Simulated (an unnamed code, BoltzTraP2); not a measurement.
# BAs: gap and masses at several levels of theory

Wanted: gap, extrema and masses of BAs under several levels of theory at one cell.

Calculated with the unnamed code; DFT LDA, scalar-relativistic, plane waves, PAW, in the first sound run; inputs show where later runs differ.

**Measured values to reproduce.**

For BAs, zinc blende (CVT-grown opaque bulk crystals, 300 K), “Optical properties of cubic boron arsenide” (2019, arxiv:1911.04914) gives, by spectroscopic ellipsometry: band gap (direct gap from square of absorption coefficient, average of two …) about 4.12 eV [Extrapolated from square of absorption coefficient from ellipsometry; average of two …].

Report form: the programs' logs are mostly left out.

**1. The starting structure**

The structure is cubic, space group F-43m (No. 216). The conventional cell has a = 4.777 Å, b = 4.777 Å, c = 4.777 Å, α = 90.00°, β = 90.00°, γ = 90.00°. B has 4 As at 2.07 Å nearest. As has 4 B at 2.07 Å nearest. Farther neighbours are not listed.

**2. The cell as tabulated**

The cell keeps its given size, so that the results do not carry the functional's error in volume. Symmetry or small forces leave the ions in place.

input.yaml

```yaml
crystal:
  lattice:
    - [0.0, 2.3885, 2.3885]
    - [2.3885, 0.0, 2.3885]
    - [2.3885, 2.3885, 0.0]
  atoms:
    - { symbol: B, position: [0.0, 0.0, 0.0] }
    - { symbol: As, position: [0.75, 0.75, 0.75] }
kpoints:
  mp_grid: { grid: [10, 10, 10] }
hamiltonian:
  xc: lda
scf:
  occupations: { method: gaussian, width: 0.02 }
output:
  forces: true
  stress: true
  eigenvalues: true
  populations: true
```

Run with:

```
dft run input.yaml --threads 4 --pin off --max-ram 9216MiB --backend cpu --events-out ev --progress --plain --runs-dir out
```

The job ended after 0.74 s (4 threads of Arm Neoverse V1, shared host; peak memory 0.3 GiB; 2.2 s of CPU time).

This step gave:

| Quantity | Value |
| --- | --- |
| free energy | -4923.5192 eV |
| pressure | -3.928 GPa |
| energy per atom | -2461.7596 eV |
| volume per atom | 13.63 Å³ |
| VBM k | 0, 0, 0 |
| CBM k | 0, 0.4, 0.4 |
| gap on the ground-state mesh | 1.129 eV |
| direct gap on the ground-state mesh | 3.253 eV |

At this level the gap is 1.13 eV on the k-mesh of the self-consistent run, which can miss the band edges.

**3. Effective masses**

Central differences along 13 directions give the curvature at each extremum. Two step lengths are used, which the caption names.

input.yaml, the sections that differ from step 2:

```yaml
scf:
  occupations: { method: gaussian, width: 0.01 }
  n_extra_bands: 8
output:
  eigenvalues: true
  eigenstates:
    kpoints:
      - [0.0, 0.400286844, 0.400286844]
      - [0.0, 0.403327977, 0.403327977]
      - [0.003041133, 0.400286844, 0.403327977]
      - [0.003041133, 0.403327977, 0.400286844]
      - [0.002150406, 0.40243725, 0.404587655]
      - [-0.002150406, 0.40243725, 0.400286844]
      - [0.002150406, 0.404587655, 0.40243725]
      - [-0.002150406, 0.400286844, 0.40243725]
      [... 98 more points cut here ...]
checkpoint:
  read: start.run
  write: ck
  compress: false
  write_wavefunctions: false
  write_every: 100000
# crystal, kpoints, hamiltonian: as in step 2
```

It took 1.4 s on 4 threads; peak memory 0.29 GiB.

Numbers from this step:

```yaml
gap: 1.129 eV
least_direct_gap_at_the_extrema: 3.253 eV
```

Principal masses from central differences at 0.008 and 0.03 1/Å; none where several bands meet, where no mass tensor could be fitted or where the gap at the point is too small for a parabola. Band extrema:

| band | point | k1 | k2 | k3 | valleys in the zone | degeneracy | E - E_VBM (eV) | direct gap there (eV) | m1 (m_e) | m2 (m_e) | m3 (m_e) | DOS mass of one valley (m_e) | conductivity mass (m_e) | non-parabolicity (1/eV) |
| --- | --- | --- | --- | --- | --- | --- | --- | --- | --- | --- | --- | --- | --- | --- |
| conduction | Γ-X 0.80 | 0 | 0.4003 | 0.4003 | 6 | 1 | 1.129 | 4.974 | 0.214 | 0.214 | 1.11 | 0.371 | 0.293 | - |
| valence | Γ | 0 | 0 | 0 | 1 | 3 | 0 | 3.253 | - | - | - | - | - | - |

The refined gap is 1.129 eV, within a few meV of the value on the ground-state mesh. The valence top is threefold here, which spin–orbit coupling would split.

**4. Ground state, PBE**

This step: DFT PBE, scalar-relativistic, plane waves, PAW (unnamed code).

input.yaml, the sections that differ from step 3:

```yaml
hamiltonian:
  xc: pbe
scf:
  occupations: { method: gaussian, width: 0.01 }
output:
  forces: true
  stress: true
  eigenvalues: true
  populations: true
# crystal, kpoints: as in step 3
# checkpoint: removed
```

Wall time 0.73 s (4 threads); peak memory 0.31 GiB.

This step gave:

| Item | Value |
| --- | --- |
| free energy | -5012.1003 eV |
| pressure | 2.769 GPa |
| energy per atom | -2506.0501 eV |
| gap on the ground-state mesh | 1.184 eV |
| direct gap on the ground-state mesh | 3.281 eV |

Against step 2 (now PBE and smearing width 0.01 eV), the gap on the ground-state mesh goes from 1.13 to 1.18 eV.

**5. Effective masses, PBE**

input.yaml, the sections that differ from step 4:

```yaml
scf:
  occupations: { method: gaussian, width: 0.01 }
  n_extra_bands: 8
output:
  eigenvalues: true
  eigenstates:
    kpoints:
      - [0.0, 0.399033025, 0.399033025]
      - [0.0, 0.402074158, 0.402074158]
      - [0.003041133, 0.399033025, 0.402074158]
      - [0.003041133, 0.402074158, 0.399033025]
      - [0.002150406, 0.401183431, 0.403333836]
      - [-0.002150406, 0.401183431, 0.399033025]
      - [0.002150406, 0.403333836, 0.401183431]
      - [-0.002150406, 0.399033025, 0.401183431]
      [... 98 more points cut here ...]
checkpoint:
  read: start.run
  write: ck
  compress: false
  write_wavefunctions: false
  write_every: 100000
# crystal, kpoints, hamiltonian: as in step 4
```

It took 1.4 s on 4 threads; peak memory 0.29 GiB.

Numbers from this step:

* gap: 1.184 eV
* least direct gap at the extrema: 3.281 eV

Principal masses from central differences at 0.008 and 0.03 1/Å; none where several bands meet, where no mass tensor could be fitted or where the gap at the point is too small for a parabola. Band extrema:

| band | point | k1 | k2 | k3 | valleys in the zone | degeneracy | E - E_VBM (eV) | direct gap there (eV) | m1 (m_e) | m2 (m_e) | m3 (m_e) | DOS mass of one valley (m_e) | conductivity mass (m_e) | non-parabolicity (1/eV) |
| --- | --- | --- | --- | --- | --- | --- | --- | --- | --- | --- | --- | --- | --- | --- |
| conduction | Γ-X 0.80 | 0 | 0.399 | 0.399 | 6 | 1 | 1.184 | 5.029 | 0.215 | 0.215 | 1.1 | 0.37 | 0.294 | - |
| valence | Γ | 0 | 0 | 0 | 1 | 3 | 0 | 3.281 | - | - | - | - | - | - |

The gap goes from 1.13 eV at the first level to 1.18 eV.

**6. Ground state, PBEsol**

The same cell under PBEsol, so that only the level of theory changes.

This step: DFT PBEsol, scalar-relativistic, plane waves, PAW (unnamed code).

input.yaml, the sections that differ from step 5:

```yaml
hamiltonian:
  xc: pbesol
scf:
  occupations: { method: gaussian, width: 0.01 }
output:
  forces: true
  stress: true
  eigenvalues: true
  populations: true
# crystal, kpoints: as in step 5
# checkpoint: removed
```

Run time: 0.74 s. Hardware: 4 threads; peak memory 0.31 GiB; 2.3 s of CPU time.

Numbers from this step:

```
free energy                         : -4965.7670 eV
pressure                            : -0.7971 GPa
energy per atom                     : -2482.8835 eV
gap on the ground-state mesh        : 1.085 eV
direct gap on the ground-state mesh : 3.244 eV
```

Against step 4 (now PBEsol), the gap on the ground-state mesh goes from 1.18 to 1.09 eV and the direct gap on the ground-state mesh goes from 3.28 eV to 3.24 eV.

**7. Curvature at the band edges, PBEsol**

input.yaml, the sections that differ from step 6:

```yaml
scf:
  occupations: { method: gaussian, width: 0.01 }
  n_extra_bands: 8
output:
  eigenvalues: true
  eigenstates:
    kpoints:
      - [0.0, 0.401218405, 0.401218405]
      - [0.0, 0.404259537, 0.404259537]
      - [0.003041133, 0.401218405, 0.404259537]
      - [0.003041133, 0.404259537, 0.401218405]
      - [0.002150406, 0.40336881, 0.405519216]
      - [-0.002150406, 0.40336881, 0.401218405]
      - [0.002150406, 0.405519216, 0.40336881]
      - [-0.002150406, 0.401218405, 0.40336881]
      [... 98 more points cut here ...]
checkpoint:
  read: start.run
  write: ck
  compress: false
  write_wavefunctions: false
  write_every: 100000
# crystal, kpoints, hamiltonian: as in step 6
```

Elapsed: 1.4 s, on 4 threads; peak memory 0.3 GiB.

This step gave:

* gap: 1.085 eV
* least direct gap at the extrema: 3.244 eV

Principal masses from central differences at 0.008 and 0.03 1/Å; none where several bands meet, where no mass tensor could be fitted or where the gap at the point is too small for a parabola. Band extrema:

| band | point | k1 | k2 | k3 | valleys in the zone | degeneracy | E - E_VBM (eV) | direct gap there (eV) | m1 (m_e) | m2 (m_e) | m3 (m_e) | DOS mass of one valley (m_e) | conductivity mass (m_e) | non-parabolicity (1/eV) |
| --- | --- | --- | --- | --- | --- | --- | --- | --- | --- | --- | --- | --- | --- | --- |
| conduction | Γ-X 0.80 | 0 | 0.4012 | 0.4012 | 6 | 1 | 1.085 | 4.961 | 0.212 | 0.212 | 1.09 | 0.366 | 0.29 | - |
| valence | Γ | 0 | 0 | 0 | 1 | 3 | 0 | 3.244 | - | - | - | - | - | - |

The gap goes from 1.13 eV at the first level to 1.08 eV.

**8. Self-consistent run, r2SCAN**

The same cell under r2SCAN, with the cutoff that its files recommend.

This step: DFT r2SCAN, scalar-relativistic, plane waves, PAW (unnamed code).

input.yaml, the sections that differ from step 7:

```yaml
hamiltonian:
  xc: r2scan
scf:
  occupations: { method: gaussian, width: 0.01 }
output:
  forces: true
  stress: true
  eigenvalues: true
  populations: true
# crystal, kpoints: as in step 7
# checkpoint: removed
```

It took 1.6 s on 4 threads; peak memory 0.38 GiB.

This step gave:

```yaml
free_energy: -5021.3415 eV
pressure: 0.6110 GPa
energy_per_atom: -2510.6707 eV
gap_on_the_ground_state_mesh: 1.370 eV
direct_gap_on_the_ground_state_mesh: 3.442 eV
```

Against step 6 (now r2SCAN and cutoff 500 eV), the gap on the ground-state mesh goes from 1.09 to 1.37 eV and the direct gap on the ground-state mesh goes from 3.24 eV to 3.44 eV. The first move goes the expected way: in the generalised Kohn-Sham scheme the meta-GGA's τ-dependent potential widens gaps.

**9. Effective masses, r2SCAN**

input.yaml, the sections that differ from step 8:

```yaml
scf:
  occupations: { method: gaussian, width: 0.01 }
  n_extra_bands: 8
output:
  eigenvalues: true
  eigenstates:
    kpoints:
      - [0.0, 0.396974574, 0.396974574]
      - [0.0, 0.400015707, 0.400015707]
      - [0.003041133, 0.396974574, 0.400015707]
      - [0.003041133, 0.400015707, 0.396974574]
      - [0.002150406, 0.399124979, 0.401275385]
      - [-0.002150406, 0.399124979, 0.396974574]
      - [0.002150406, 0.401275385, 0.399124979]
      - [-0.002150406, 0.396974574, 0.399124979]
      [... 98 more points cut here ...]
checkpoint:
  read: start.run
  write: ck
  compress: false
  write_wavefunctions: false
  write_every: 100000
# crystal, kpoints, hamiltonian: as in step 8
```

Wall time 2.8 s (4 threads); peak memory 0.35 GiB; 10 s of CPU time.

Numbers from this step:

| Quantity | Value |
| --- | --- |
| gap | 1.370 eV |
| least direct gap at the extrema | 3.442 eV |

Principal masses from central differences at 0.008 and 0.03 1/Å; none where several bands meet, where no mass tensor could be fitted or where the gap at the point is too small for a parabola. Band extrema:

| band | point | k1 | k2 | k3 | valleys in the zone | degeneracy | E - E_VBM (eV) | direct gap there (eV) | m1 (m_e) | m2 (m_e) | m3 (m_e) | DOS mass of one valley (m_e) | conductivity mass (m_e) | non-parabolicity (1/eV) |
| --- | --- | --- | --- | --- | --- | --- | --- | --- | --- | --- | --- | --- | --- | --- |
| conduction | Γ-X 0.79 | 0 | 0.397 | 0.397 | 6 | 1 | 1.37 | 5.431 | 0.208 | 0.208 | 1.07 | 0.359 | 0.284 | - |
| valence | Γ | 0 | 0 | 0 | 1 | 3 | 0 | 3.442 | - | - | - | - | - | - |

The gap goes from 1.13 eV at the first level to 1.37 eV.

**10. Self-consistent run, LDA with spin–orbit coupling**

This step: DFT LDA, spin-orbit coupling, plane waves, PAW (unnamed code).

input.yaml, the sections that differ from step 9:

```yaml
hamiltonian:
  xc: lda
  pseudopotentials: { kind: paw_fr }
scf:
  occupations: { method: gaussian, width: 0.01 }
output:
  forces: true
  stress: true
  eigenvalues: true
  populations: true
magnetization:
  noncollinear: true
  spin_orbit: true
# crystal, kpoints: as in step 9
# checkpoint: removed
```

The job ended after 2.5 s (4 threads; peak memory 0.43 GiB).

This step gave:

```
free energy                         : -4923.6355 eV
pressure                            : -3.938 GPa
energy per atom                     : -2461.8177 eV
gap on the ground-state mesh        : 1.062 eV
direct gap on the ground-state mesh : 3.042 eV
```

For the gap on the ground-state mesh, step 4 gave 1.18 eV; this run, with LDA spin-orbit, gives 1.06 eV.

**11. Curvature at the band edges, LDA with spin–orbit coupling**

input.yaml, the sections that differ from step 10:

```yaml
scf:
  occupations: { method: gaussian, width: 0.01 }
  n_extra_bands: 16
output:
  eigenvalues: true
  eigenstates:
    kpoints:
      - [0.0, 0.400168686, 0.400168686]
      - [0.0, 0.403209819, 0.403209819]
      - [0.003041133, 0.400168686, 0.403209819]
      - [0.003041133, 0.403209819, 0.400168686]
      - [0.002150406, 0.402319092, 0.404469497]
      - [-0.002150406, 0.402319092, 0.400168686]
      - [0.002150406, 0.404469497, 0.402319092]
      - [-0.002150406, 0.400168686, 0.402319092]
      [... 98 more points cut here ...]
checkpoint:
  read: start.run
  write: ck
  compress: false
  write_wavefunctions: false
  write_every: 100000
# crystal, kpoints, hamiltonian, magnetization: as in step 10
```

It took 6.2 s on 4 threads; peak memory 0.43 GiB.

Numbers from this step:

```
gap                             : 1.062 eV
valence splittings              : 0.218 eV below the top, at the valence-band maximum
split-off energy at Γ           : 0.218 eV
least direct gap at the extrema : 3.042 eV
```

Principal masses from central differences at 0.008 and 0.03 1/Å; none where several bands meet, where no mass tensor could be fitted or where the gap at the point is too small for a parabola. Band extrema:

| band | point | k1 | k2 | k3 | valleys in the zone | degeneracy | E - E_VBM (eV) | direct gap there (eV) | m1 (m_e) | m2 (m_e) | m3 (m_e) | DOS mass of one valley (m_e) | conductivity mass (m_e) | non-parabolicity (1/eV) |
| --- | --- | --- | --- | --- | --- | --- | --- | --- | --- | --- | --- | --- | --- | --- |
| conduction | Γ-X 0.80 | 0 | 0.4002 | 0.4002 | 6 | 2 | 1.062 | 4.907 | 0.214 | 0.214 | 1.11 | 0.371 | 0.293 | - |
| valence | Γ | 0 | 0 | 0 | 1 | 4 | 0 | 3.042 | - | - | - | - | - | - |

The gap goes from 1.13 eV at the first level to 1.06 eV, with spin–orbit coupling as the only change.

(Continued in part 2 of 2.)

[Launcher and loader lines and one remark on files are left out of these logs.]

[Logs are printed without paths, hosts, clocks, repeated set-up lines and the standing remarks that a program may print on its own settings, such as how far it seeks lower states.]

[Hosts, paths, dates, database ids (printed as entryN), source tags and the programs' standing remarks are cut or masked in the printed files.]
